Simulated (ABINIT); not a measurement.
# AlAs (F-43m): a self-consistent loop beyond G0W0, cycle by cycle

Aim: iterate the self-energy on AlAs (F-43m) and follow the gap from cycle to cycle.

Method: LDA and many-body steps on it, plane waves, in ABINIT 10.8.3.

**Experimental background.**

- Gap 3.018 eV: lowest direct gap at Gamma; earlier measurement quoted from literature, technique not stated; 300 K; bulk crystal (pure AlAs, literature value used as model input) (quoted in “Simultaneous Measurement of Mid-Infrared Refractive Indices in Thin-Film Heterostructures: Methodology and Results for GaAs/AlGaAs”, 2023, arxiv:2301.08293).

Report form: the programs' logs are mostly left out.

## Step 1: The structure

Symmetry: F-43m, No. 216, cubic system. Conventional cell: a = 5.661 Å, b = 5.661 Å, c = 5.661 Å, α = 90.00°, β = 90.00°, γ = 90.00°. Nearest to Al lie 4 As at 2.45 Å. Nearest to As lie 4 Al at 2.45 Å. Farther neighbours are not listed.

The cell and positions come from the Crystallography Open Database and are kept as given unless a step says otherwise.

## Step 2: Empty states on the mesh, 4×4×4 mesh, 191 bands

This step: ABINIT 10.8.3; DFT, LDA, plane waves, norm-conserving pseudopotentials.

The sums over transitions need many empty states on a uniform mesh; this step solves for them.

File run.abi:

```
acell 3*1.0 Angstrom
rprim 
  0.000000000000 2.830400000000 2.830400000000
  2.830400000000 0.000000000000 2.830400000000
  2.830400000000 2.830400000000 -0.000000000000
ntypat 2
znucl 13 33
natom 2
typat 1 2
xred 
  0.000000000000 0.000000000000 0.000000000000
  0.250000000000 0.250000000000 0.250000000000
pp_dirpath "pseudos"
pseudos "Al.upf, As.upf"
ecut 44
ngkpt 4 4 4
nshiftk 1
shiftk 0 0 0
kptopt 1
chksymbreak 0
irdden 1
istwfk *1
nband 191
prtvol 0
optdriver 6
gwr_task "HDIAGO"
paral_kgb 0
occopt 1
indata_prefix "in"
outdata_prefix "out"
tmpdata_prefix "tmp"
```

Command:

```bash
OMP_NUM_THREADS=1 mpirun -n 4 abinit run.abi > log
```

Elapsed: 1.8 min, on 4 MPI ranks of Arm Neoverse V2, shared host; peak memory 4.2 GiB; 7.4 min of CPU time.

Numbers from this step:

```yaml
gap: 1.346 eV
k_of_the_valence_top: 0, 0, 0
k_of_the_conduction_bottom: 0.5, 0.5, 0
least_direct_gap: 1.833 eV
k_points_computed: 8
lowest_point_of_the_top_converged_band_above_the_valence_top: 128.2954 eV
```

On this mesh the gap is 1.346 eV.

The density comes from a self-consistent run that is not shown.

## Step 3: Screening, 4×4×4 mesh, 183 bands, screening to 264 eV

The RPA dielectric matrix is built and inverted for each q.

This step: RPA screening on LDA, plane waves, norm-conserving pseudopotentials.

Edit run.abi of step 2 so:

```diff
@@ -20,10 +20,11 @@
 chksymbreak 0
-irdden 1
 istwfk *1
-nband 191
-prtvol 0
-optdriver 6
-gwr_task "HDIAGO"
-paral_kgb 0
 occopt 1
+irdwfk 1
+optdriver 3
+nband 183
+ecuteps 9.7
+inclvkb 2
+awtr 1
+symchi 1
 indata_prefix "in"
```

Run time: 2.1 min. Hardware: 4 MPI ranks; peak memory 1.8 GiB.

Numbers from this step:

* ε∞ with local fields, on this mesh, along the program's q direction: 15.77
* the same without local fields: 17.63
* plasma frequency: 28.12 eV
* plane waves in the screening matrix: 459

Local fields lower ε∞ by 11 %. On a Γ-centred mesh this coarse the value itself is usually too large, while a short band sum pulls it down.

## Step 4: G0W0

The self-energy is evaluated for the states that the input lists, and the levels follow from it, in one-shot runs by the linearised quasiparticle equation.

This step: G0W0 on LDA, plane waves, norm-conserving pseudopotentials.

Edit run.abi of step 3 so:

```diff
@@ -23,8 +23,19 @@
 irdwfk 1
-optdriver 3
+optdriver 4
 nband 183
+gwcalctyp 0
+ecutsigx 44
+symsigma 1
+nkptgw 3
+kptgw 
+  0.0000000000 0.0000000000 0.0000000000
+  0.5000000000 0.5000000000 0.0000000000
+  0.5000000000 0.0000000000 0.0000000000
+bdgw 
+  11 17
+  12 15
+  12 16
 ecuteps 9.7
-inclvkb 2
-awtr 1
-symchi 1
+irdscr 1
+ppmodel 1
 indata_prefix "in"
```

Run time: 69 s. Hardware: 4 MPI ranks; peak memory 2 GiB; 4.6 min of CPU time.

This step gave:

```
G0W0 gap on the points computed              : 1.859 eV
starting gap on the mesh                     : 1.346 eV
k of the valence top                         : 0, 0, 0
k of the conduction bottom                   : 0.5, 0.5, 0
Z at the valence top                         : 0.784
Z at the conduction bottom                   : 0.802
least direct G0W0 gap on the computed points : 2.66 eV
```

The gap on the mesh goes from 1.35 eV to 1.86 eV, a correction of +0.51 eV.

## Step 5: QSGW, cycle 1

This step: QSGW on LDA, plane waves, norm-conserving pseudopotentials.

Edit run.abi of step 4 so:

```diff
@@ -25,14 +25,24 @@
 nband 183
-gwcalctyp 0
+gwcalctyp 28
 ecutsigx 44
-symsigma 1
-nkptgw 3
+symsigma 0
+nkptgw 8
 kptgw 
   0.0000000000 0.0000000000 0.0000000000
+  0.2500000000 0.0000000000 0.0000000000
+  0.5000000000 0.0000000000 0.0000000000
+  0.2500000000 0.2500000000 0.0000000000
+  0.5000000000 0.2500000000 0.0000000000
+  -0.2500000000 0.2500000000 0.0000000000
   0.5000000000 0.5000000000 0.0000000000
-  0.5000000000 0.0000000000 0.0000000000
+  -0.2500000000 0.5000000000 0.2500000000
 bdgw 
-  11 17
-  12 15
-  12 16
+  11 20
+  11 20
+  11 20
+  11 20
+  11 20
+  11 20
+  11 20
+  11 20
 ecuteps 9.7
@@ -40,2 +50,3 @@
 ppmodel 1
+rhoqpmix 0.3
 indata_prefix "in"
```

Elapsed: 13 min, on 4 MPI ranks; peak memory 2.2 GiB.

Numbers from this step:

| Quantity | Value |
| --- | --- |
| quasiparticle gap on the mesh | 2.007 eV |
| gap of the density functional on the mesh | 1.346 eV |
| k of the valence top | 0, 0, 0 |
| k of the conduction bottom | 0.5, 0.5, 0 |
| Z at the valence top | 1 |
| Z at the conduction bottom | 1 |
| least direct quasiparticle gap on the computed points | 2.889 eV |

Against G0W0 in ABINIT (4×4×4 mesh, 183 bands, screening to 264 eV, Godby-Needs plasmon pole), the gap moves by +0.148 eV.

## Step 6: Screening, 4×4×4 mesh, 183 bands, screening to 264 eV

This step: RPA screening on LDA, plane waves, norm-conserving pseudopotentials.

File run.abi:

```
acell 3*1.0 Angstrom
rprim 
  0.000000000000 2.830400000000 2.830400000000
  2.830400000000 0.000000000000 2.830400000000
  2.830400000000 2.830400000000 -0.000000000000
ntypat 2
znucl 13 33
natom 2
typat 1 2
xred 
  0.000000000000 0.000000000000 0.000000000000
  0.250000000000 0.250000000000 0.250000000000
pp_dirpath "pseudos"
pseudos "Al.upf, As.upf"
ecut 44
ngkpt 4 4 4
nshiftk 1
shiftk 0 0 0
kptopt 1
chksymbreak 0
istwfk *1
occopt 1
irdwfk 1
optdriver 3
nband 183
ecuteps 9.7
inclvkb 2
awtr 1
symchi 1
gwcalctyp 28
mbpt_sciss 0.961 eV
nqptdm 1
qptdm 
  0 0 0
indata_prefix "in"
outdata_prefix "out"
tmpdata_prefix "tmp"
```

Wall time 15 s (4 MPI ranks); peak memory 1.8 GiB.

Numbers from this step:

| Quantity | Value |
| --- | --- |
| ε∞ with local fields, on this mesh, along the program's q direction | 12.58 |
| the same without local fields | 13.90 |
| plasma frequency | 28.12 eV |
| plane waves in the screening matrix | 459 |

This screening uses the functional's bands under a rigid shift, the mean opening of the cycle before.

## Step 7: Screening, 4×4×4 mesh, 183 bands, screening to 264 eV

This step: RPA screening on LDA from quasiparticle energies and orbitals, plane waves, norm-conserving pseudopotentials.

Edit run.abi of step 6 so:

```diff
@@ -29,7 +29,13 @@
 symchi 1
+irdqps 1
 gwcalctyp 28
-mbpt_sciss 0.961 eV
-nqptdm 1
+nqptdm 7
 qptdm 
-  0 0 0
+  0.2500000000 0.0000000000 0.0000000000
+  0.5000000000 0.0000000000 0.0000000000
+  0.2500000000 0.2500000000 0.0000000000
+  0.5000000000 0.2500000000 0.0000000000
+  -0.2500000000 0.2500000000 0.0000000000
+  0.5000000000 0.5000000000 0.0000000000
+  -0.2500000000 0.5000000000 0.2500000000
 indata_prefix "in"
```

File mrgscr.stdin:

```
2
merged
q0_SCR
out_SCR
1
```

Command:

```bash
OMP_NUM_THREADS=1 mpirun -n 4 abinit run.abi > log; mrgscr < mrgscr.stdin
```

It took 1.8 min on 4 MPI ranks; peak memory 1.8 GiB.

This step gave:

| Item | Value |
| --- | --- |
| plasma frequency | 28.12 eV |
| plane waves in the screening matrix | 459 |

This screening reads the quasiparticle levels of the cycle before.

## Step 8: QSGW, cycle 2

The corrected levels of the last cycle go back in.

This step: QSGW on LDA, plane waves, norm-conserving pseudopotentials.

Edit run.abi of step 7 so:

```diff
@@ -23,12 +23,10 @@
 irdwfk 1
-optdriver 3
+optdriver 4
 nband 183
-ecuteps 9.7
-inclvkb 2
-awtr 1
-symchi 1
-irdqps 1
 gwcalctyp 28
-nqptdm 7
-qptdm 
+ecutsigx 44
+symsigma 0
+nkptgw 8
+kptgw 
+  0.0000000000 0.0000000000 0.0000000000
   0.2500000000 0.0000000000 0.0000000000
@@ -40,2 +38,16 @@
   -0.2500000000 0.5000000000 0.2500000000
+bdgw 
+  11 20
+  11 20
+  11 20
+  11 20
+  11 20
+  11 20
+  11 20
+  11 20
+ecuteps 9.7
+irdscr 1
+ppmodel 1
+irdqps 1
+rhoqpmix 0.3
 indata_prefix "in"
```

Command:

```bash
OMP_NUM_THREADS=1 mpirun -n 4 abinit run.abi > log
```

The job ended after 13 min (4 MPI ranks; peak memory 2.2 GiB; 52 min of CPU time).

Numbers from this step:

```yaml
quasiparticle_gap_on_the_mesh: 2.057 eV
gap_of_the_density_functional_on_the_mesh: 1.346 eV
k_of_the_valence_top: 0, 0, 0
k_of_the_conduction_bottom: 0.5, 0.5, 0
least_direct_quasiparticle_gap_on_the_computed_points: 2.891 eV
```

Against the cycle before, the gap moves by +0.050 eV.

## Step 9: Screening, 4×4×4 mesh, 183 bands, screening to 264 eV

This step: RPA screening on LDA, plane waves, norm-conserving pseudopotentials.

File run.abi:

```
acell 3*1.0 Angstrom
rprim 
  0.000000000000 2.830400000000 2.830400000000
  2.830400000000 0.000000000000 2.830400000000
  2.830400000000 2.830400000000 -0.000000000000
ntypat 2
znucl 13 33
natom 2
typat 1 2
xred 
  0.000000000000 0.000000000000 0.000000000000
  0.250000000000 0.250000000000 0.250000000000
pp_dirpath "pseudos"
pseudos "Al.upf, As.upf"
ecut 44
ngkpt 4 4 4
nshiftk 1
shiftk 0 0 0
kptopt 1
chksymbreak 0
istwfk *1
occopt 1
irdwfk 1
optdriver 3
nband 183
ecuteps 9.7
inclvkb 2
awtr 1
symchi 1
gwcalctyp 28
mbpt_sciss 0.999 eV
nqptdm 1
qptdm 
  0 0 0
indata_prefix "in"
outdata_prefix "out"
tmpdata_prefix "tmp"
```

Wall time 15 s (4 MPI ranks); peak memory 1.8 GiB.

This step gave:

| Property | Result |
| --- | --- |
| ε∞ with local fields, on this mesh, along the program's q direction | 12.48 |
| the same without local fields | 13.79 |
| plasma frequency | 28.12 eV |
| plane waves in the screening matrix | 459 |

This screening uses the functional's bands under a rigid shift, the mean opening of the cycle before.

## Step 10: Screening, 4×4×4 mesh, 183 bands, screening to 264 eV

This step: RPA screening on LDA from quasiparticle energies and orbitals, plane waves, norm-conserving pseudopotentials.

Edit run.abi of step 9 so:

```diff
@@ -29,7 +29,13 @@
 symchi 1
+irdqps 1
 gwcalctyp 28
-mbpt_sciss 0.999 eV
-nqptdm 1
+nqptdm 7
 qptdm 
-  0 0 0
+  0.2500000000 0.0000000000 0.0000000000
+  0.5000000000 0.0000000000 0.0000000000
+  0.2500000000 0.2500000000 0.0000000000
+  0.5000000000 0.2500000000 0.0000000000
+  -0.2500000000 0.2500000000 0.0000000000
+  0.5000000000 0.5000000000 0.0000000000
+  -0.2500000000 0.5000000000 0.2500000000
 indata_prefix "in"
```

mrgscr.stdin is that of step 7.

Command:

```bash
OMP_NUM_THREADS=1 mpirun -n 4 abinit run.abi > log; mrgscr < mrgscr.stdin
```

Elapsed: 1.9 min, on 4 MPI ranks; peak memory 1.8 GiB; 7.7 min of CPU time.

This step gave:

| Quantity | Value |
| --- | --- |
| plasma frequency | 28.12 eV |
| plane waves in the screening matrix | 459 |

This screening reads the quasiparticle levels of the cycle before.

## Step 11: QSGW, cycle 3

This step: QSGW on LDA, plane waves, norm-conserving pseudopotentials.

Edit run.abi of step 10 so:

```diff
@@ -23,12 +23,10 @@
 irdwfk 1
-optdriver 3
+optdriver 4
 nband 183
-ecuteps 9.7
-inclvkb 2
-awtr 1
-symchi 1
-irdqps 1
 gwcalctyp 28
-nqptdm 7
-qptdm 
+ecutsigx 44
+symsigma 0
+nkptgw 8
+kptgw 
+  0.0000000000 0.0000000000 0.0000000000
   0.2500000000 0.0000000000 0.0000000000
@@ -40,2 +38,16 @@
   -0.2500000000 0.5000000000 0.2500000000
+bdgw 
+  11 20
+  11 20
+  11 20
+  11 20
+  11 20
+  11 20
+  11 20
+  11 20
+ecuteps 9.7
+irdscr 1
+ppmodel 1
+irdqps 1
+rhoqpmix 0.3
 indata_prefix "in"
```

Command:

```bash
OMP_NUM_THREADS=1 mpirun -n 4 abinit run.abi > log
```

Wall time 14 min (4 MPI ranks); peak memory 2.2 GiB; 56 min of CPU time.

This step gave:

- quasiparticle gap on the mesh: 2.121 eV
- gap of the density functional on the mesh: 1.346 eV
- k of the valence top: 0, 0, 0
- k of the conduction bottom: 0.5, 0.5, 0
- least direct quasiparticle gap on the computed points: 2.944 eV

Against the cycle before, the gap moves by +0.064 eV.

## Step 12: Screening, 4×4×4 mesh, 183 bands, screening to 264 eV

This step: RPA screening on LDA, plane waves, norm-conserving pseudopotentials.

File run.abi:

```
acell 3*1.0 Angstrom
rprim 
  0.000000000000 2.830400000000 2.830400000000
  2.830400000000 0.000000000000 2.830400000000
  2.830400000000 2.830400000000 -0.000000000000
ntypat 2
znucl 13 33
natom 2
typat 1 2
xred 
  0.000000000000 0.000000000000 0.000000000000
  0.250000000000 0.250000000000 0.250000000000
pp_dirpath "pseudos"
pseudos "Al.upf, As.upf"
ecut 44
ngkpt 4 4 4
nshiftk 1
shiftk 0 0 0
kptopt 1
chksymbreak 0
istwfk *1
occopt 1
irdwfk 1
optdriver 3
nband 183
ecuteps 9.7
inclvkb 2
awtr 1
symchi 1
gwcalctyp 28
mbpt_sciss 1.046 eV
nqptdm 1
qptdm 
  0 0 0
indata_prefix "in"
outdata_prefix "out"
tmpdata_prefix "tmp"
```

Run time: 16 s. Hardware: 4 MPI ranks; peak memory 1.8 GiB.

Numbers from this step:

```yaml
eps_infinity_with_local_fields_on_this_mesh_along_the_program_s_q_direction: 12.37
the_same_without_local_fields: 13.66
plasma_frequency: 28.12 eV
plane_waves_in_the_screening_matrix: 459
```

This screening uses the functional's bands under a rigid shift, the mean opening of the cycle before.

## Step 13: Screening, 4×4×4 mesh, 183 bands, screening to 264 eV

This step: RPA screening on LDA from quasiparticle energies and orbitals, plane waves, norm-conserving pseudopotentials.

Edit run.abi of step 12 so:

```diff
@@ -29,7 +29,13 @@
 symchi 1
+irdqps 1
 gwcalctyp 28
-mbpt_sciss 1.046 eV
-nqptdm 1
+nqptdm 7
 qptdm 
-  0 0 0
+  0.2500000000 0.0000000000 0.0000000000
+  0.5000000000 0.0000000000 0.0000000000
+  0.2500000000 0.2500000000 0.0000000000
+  0.5000000000 0.2500000000 0.0000000000
+  -0.2500000000 0.2500000000 0.0000000000
+  0.5000000000 0.5000000000 0.0000000000
+  -0.2500000000 0.5000000000 0.2500000000
 indata_prefix "in"
```

mrgscr.stdin is that of step 10.

Command:

```bash
OMP_NUM_THREADS=1 mpirun -n 4 abinit run.abi > log; mrgscr < mrgscr.stdin
```

Elapsed: 2 min, on 4 MPI ranks; peak memory 1.8 GiB; 7.8 min of CPU time.

Numbers from this step:

```
plasma frequency                    : 28.12 eV
plane waves in the screening matrix : 459
```

This screening reads the quasiparticle levels of the cycle before.

(Continued in part 2 of 2.)

[Paths, hosts, dates, memory and timing lines, banners, echoed tables and standing remarks are left out of the program output.]

[Logs are printed without paths, hosts, clocks, repeated set-up lines and the standing remarks that a program may print on its own settings, such as how far it seeks lower states.]

[Runs of the session that timed out or met a known fault of the program may be left out.]

[Hosts, paths, dates, database ids (printed as entryN), source tags and the programs' standing remarks are cut or masked in the printed files.]

[G0W0 gaps are taken among the corrected bands and points alone; a level outside them can change the order at an edge.]

[Where the unnamed code stands beside ABINIT at settings called matched, ABINIT's density can come from a denser mesh and the files from another edition; pairs whose starting gaps differed by over 0.03 eV were left out, so agreement reads better than it is.]
